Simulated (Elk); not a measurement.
## TiTe2: what the settings do to the optical spectrum

Aim: to see which settings the spectrum of TiTe2 depends on, and what each costs.

Calculated with Elk 11.2.3 (patched build); DFT, LDA, all-electron APW+lo, Dirac cores, scalar-relativistic bands, independent-particle optical response without local fields.

Report form: the programs' logs are mostly left out.

## Step 1: Set-up

The structure is trigonal, space group P-3m1 (No. 164). Conventional cell: a = 3.777 Å, b = 3.777 Å, c = 6.498 Å, α = 90.00°, β = 90.00°, γ = 120.00°. Te has 3 Ti at 2.77 Å nearest. Nearest to Ti lie 6 Te at 2.77 Å. Farther neighbours and most contacts between anions are not listed.

## Step 2: Ground state

First the ground state: is it a metal or has it a gap?

This step: DFT, LDA, all-electron APW+lo, Dirac cores, scalar-relativistic bands, ground state (Elk 11.2.3 (patched build)).

The input, elk.in:

```
tasks
  0
  120

xctype
  3

nempty
  9

lorbcnd
  .true.

rgkmax
  7.0

swidth
  0.0018375

maxscl
  100

epsengy
  1e-05

sppath
  './'

avec
  7.137495572718 0.000000000000 0.000000000000
  -3.568747786359 6.181252485373 0.000000000000
  0.000000000000 0.000000000000 12.279440357818

atoms
  2
  'Te.in'
  2
  0.333333333333 0.666666666667 0.737200000000   0.000 0.000 0.000
  0.666666666667 0.333333333333 0.262800000000   0.000 0.000 0.000
  'Ti.in'
  1
  0.000000000000 0.000000000000 0.000000000000   0.000 0.000 0.000

ngridk
  9 9 4
```

The run is started by

```sh
$ OMP_NUM_THREADS=4 elk
```

It took 14 s on 4 threads of Arm Neoverse V1, shared host; peak memory 0.11 GiB.

Read-outs, printed or worked out from the files:

* total energy: -14435 Ha
* Fermi energy: 5.939 eV
* DOS at the Fermi level: 1.568 states/eV/cell

There are states at the Fermi level within the smearing, so the occupations stay smeared and the carriers get a Drude term.

## Step 3: Independent particles

With the density converged, the vertical transitions are summed over the zone.

This step: DFT, LDA, all-electron APW+lo, Dirac cores, scalar-relativistic bands, independent-particle optical response without local fields (Elk 11.2.3 (patched build)).

elk.in, as its differences from that of step 2:

```diff
@@ -1,4 +1,10 @@
 tasks
-  0
-  120
+  121
+
+optcomp
+  1 1
+  3 3
+
+intraband
+  .true.
 
@@ -17,9 +23,7 @@
 swidth
-  0.0018375
+  0.0055124
 
-maxscl
-  100
-
-epsengy
-  1e-05
+wplot
+  400 100 0
+  0.0 0.58799
```

The run is started by

```sh
$ OMP_NUM_THREADS=4 elk
```

Run time: 1.6 s. Hardware: 4 threads; peak memory 0.04 GiB; 6.1 s of CPU time.

Read-outs, printed or worked out from the files:

```
Drude plasma energy, first axis : 2.783 eV
```

The Im ε has structure finer than the step of the table below, so its rows give means over 0.5 eV, whole bins alone (the curve runs from 0.32 to 16.0 eV). Peaks (eV: height): E ∥ x 0.64: 58.0; E ∥ z 1.36: 12.3, 3.16: 15.2, 6.20: 7.88, 7.24: 7.31.

Sum at mesh points, not converged in k. The Im ε by photon energy; means over each step:

| photon energy (eV) | E ∥ x | E ∥ z |
| --- | --- | --- |
| 1.0 | 37.5 | 8.37 |
| 1.5 | 13.2 | 10.3 |
| 2.0 | 12.6 | 11.2 |
| 2.5 | 11.0 | 12.6 |
| 3.0 | 9.81 | 14.5 |
| 3.5 | 10.3 | 13.1 |
| 4.0 | 9.45 | 10.9 |
| 4.5 | 7.62 | 8.63 |
| 5.0 | 5.81 | 7.32 |
| 5.5 | 4.64 | 6.81 |
| 6.0 | 3.67 | 6.38 |
| 6.5 | 4.78 | 6.10 |
| 7.0 | 6.24 | 6.93 |
| 7.5 | 5.44 | 6.38 |
| 8.0 | 5.78 | 4.27 |
| 8.5 | 5.16 | 3.84 |
| 9.0 | 3.52 | 3.67 |
| 9.5 | 2.93 | 3.42 |
| 10.0 | 2.37 | 2.59 |
| 10.5 | 1.94 | 2.09 |
| 11.0 | 1.77 | 1.80 |
| 11.5 | 1.70 | 1.69 |
| 12.0 | 1.63 | 1.35 |
| 12.5 | 1.29 | 0.942 |
| 13.0 | 1.07 | 0.886 |
| 13.5 | 0.880 | 0.908 |
| 14.0 | 0.713 | 0.674 |
| 14.5 | 0.570 | 0.506 |
| 15.0 | 0.451 | 0.445 |
| 15.5 | 0.432 | 0.411 |

## Step 4: Ground state with PBE

The potential changes, so the ground state is converged anew from the last density.

This step: DFT, PBE, all-electron APW+lo, Dirac cores, scalar-relativistic bands, ground state (Elk 11.2.3 (patched build)).

elk.in, as its differences from that of step 3:

```diff
@@ -1,13 +1,7 @@
 tasks
-  121
-
-optcomp
-  1 1
-  3 3
-
-intraband
-  .true.
+  1
+  120
 
 xctype
-  3
+  20
 
@@ -23,7 +17,9 @@
 swidth
-  0.0055124
+  0.0018375
 
-wplot
-  400 100 0
-  0.0 0.58799
+maxscl
+  100
+
+epsengy
+  1e-05
```

The run is started by

```sh
$ OMP_NUM_THREADS=4 elk
```

Wall time 21 s (4 threads); peak memory 0.13 GiB; 73 s of CPU time.

Read-outs, printed or worked out from the files:

| Property | Result |
| --- | --- |
| total energy | -14448 Ha |
| Fermi energy | 6.280 eV |
| DOS at the Fermi level | 1.540 states/eV/cell |

## Step 5: Functional PBE

Another local or semilocal functional on the same cell shows how much of the result is the choice of functional.

This step: DFT, PBE, all-electron APW+lo, Dirac cores, scalar-relativistic bands, independent-particle optical response without local fields (Elk 11.2.3 (patched build)).

elk.in, as its differences from that of step 4:

```diff
@@ -1,4 +1,10 @@
 tasks
-  1
-  120
+  121
+
+optcomp
+  1 1
+  3 3
+
+intraband
+  .true.
 
@@ -17,9 +23,7 @@
 swidth
-  0.0018375
+  0.0055124
 
-maxscl
-  100
-
-epsengy
-  1e-05
+wplot
+  400 100 0
+  0.0 0.58799
```

The run is started by

```sh
$ OMP_NUM_THREADS=4 elk
```

It took 1.7 s on 4 threads; peak memory 0.04 GiB.

Read-outs, printed or worked out from the files:

- Drude plasma energy, first axis: 2.762 eV

The Im ε, E ∥ x has structure finer than the step of the table below, so its rows give means over 0.5 eV, whole bins alone (the curve runs from 0.32 to 16.0 eV). Peaks (eV: height): base run 0.64: 58.0; functional PBE 0.64: 56.1.

The runs together, line E ∥ x. The Im ε, E ∥ x by photon energy; means over each step:

```
photon energy (eV)  base run  functional PBE
               1.0      37.5            37.7
               1.5      13.2            13.1
               2.0      12.6            12.1
               2.5      11.0            11.0
               3.0      9.81            9.87
               3.5      10.3            10.1
               4.0      9.45            9.49
               4.5      7.62            7.65
               5.0      5.81            5.62
               5.5      4.64            4.76
               6.0      3.67            3.60
               6.5      4.78            4.68
               7.0      6.24            6.33
               7.5      5.44            5.67
               8.0      5.78            5.85
               8.5      5.16            5.30
               9.0      3.52            3.64
               9.5      2.93            2.93
              10.0      2.37            2.41
              10.5      1.94            1.96
              11.0      1.77            1.77
              11.5      1.70            1.70
              12.0      1.63            1.65
              12.5      1.29            1.29
              13.0      1.07            1.08
              13.5     0.880           0.871
              14.0     0.713           0.707
              14.5     0.570           0.562
              15.0     0.451           0.452
              15.5     0.432           0.430
```

The Drude plasma energy along the first axis goes from 2.78 to 2.76 eV, at 1.4 times the base run's time with the bands' step included (this step alone took 1.7 s, against 1.6 s).

## Step 6: Ground state with TB-mBJ

This step: DFT, mBJ, all-electron APW+lo, Dirac cores, scalar-relativistic bands, ground state (Elk 11.2.3 (patched build)).

elk.in, as its differences from that of step 5:

```diff
@@ -1,13 +1,10 @@
 tasks
-  121
-
-optcomp
-  1 1
-  3 3
-
-intraband
-  .true.
+  1
+  120
 
 xctype
-  20
+  100 208 12
+
+metagga
+  .true.
 
@@ -23,7 +20,9 @@
 swidth
-  0.0055124
+  0.0018375
 
-wplot
-  400 100 0
-  0.0 0.58799
+maxscl
+  100
+
+epsengy
+  1e-05
```

The run is started by

```sh
$ OMP_NUM_THREADS=4 elk
```

The job ended after 7.3 min (4 threads; peak memory 0.45 GiB).

The run stopped without converging, so none of its numbers is a property of the system.

## Step 7: Ground state with TB-mBJ and spin-orbit coupling

This step: DFT, mBJ, all-electron APW+lo, Dirac cores, scalar-relativistic bands with second-variational spin-orbit coupling, ground state (Elk 11.2.3 (patched build)).

elk.in, as its differences from that of step 6:

```diff
@@ -18,2 +18,8 @@
   7.0
+
+spinorb
+  .true.
+
+cmagz
+  .true.
```

The run is started by

```sh
$ OMP_NUM_THREADS=4 elk
```

The job ended after 23 min (4 threads; peak memory 1.1 GiB).

The run was cut off at its time limit.

## Step 8: What came out

| Item | Value |
| --- | --- |
| Drude plasma energy, first axis | 2.78 eV |

The Drude plasma energy along the first axis changes by under 1 % in “functional PBE”. Along x the bare Drude plasma energy is 2.8 eV; Re ε first rises through zero at 0.34 eV, far lower, because interband transitions screen the carriers. Im ε is 47 there, so the loss peak at that energy is weak. The carriers' damping of 0.15 eV is typed, not computed; at 0.8 eV the carriers give 5 % of Im ε along the first axis; the rest comes from the sum over bands, which at low energy also holds close bands and the noise of the mesh. Spin-orbit coupling is left out of the base run although heavy atoms are present. In the base run the sum runs over mesh points 0.24 Å⁻¹ apart with no interpolation, so peaks are partly noise of the mesh, and the Drude plasma energy, a sum over the Fermi surface, isn't converged. Besides steps told in other documents, this task had 1 step that the program refused or didn't finish and 1 step that ran out of time; those not told in a step above aren't shown.

[Machine, clock and banner lines and Python warnings are left out of the logs.]

[Logs are printed without paths, hosts, clocks, repeated set-up lines and the standing remarks that a program may print on its own settings, such as how far it seeks lower states.]

[Hosts, paths, dates, database ids (printed as entryN), source tags and the programs' standing remarks are cut or masked in the printed files.]
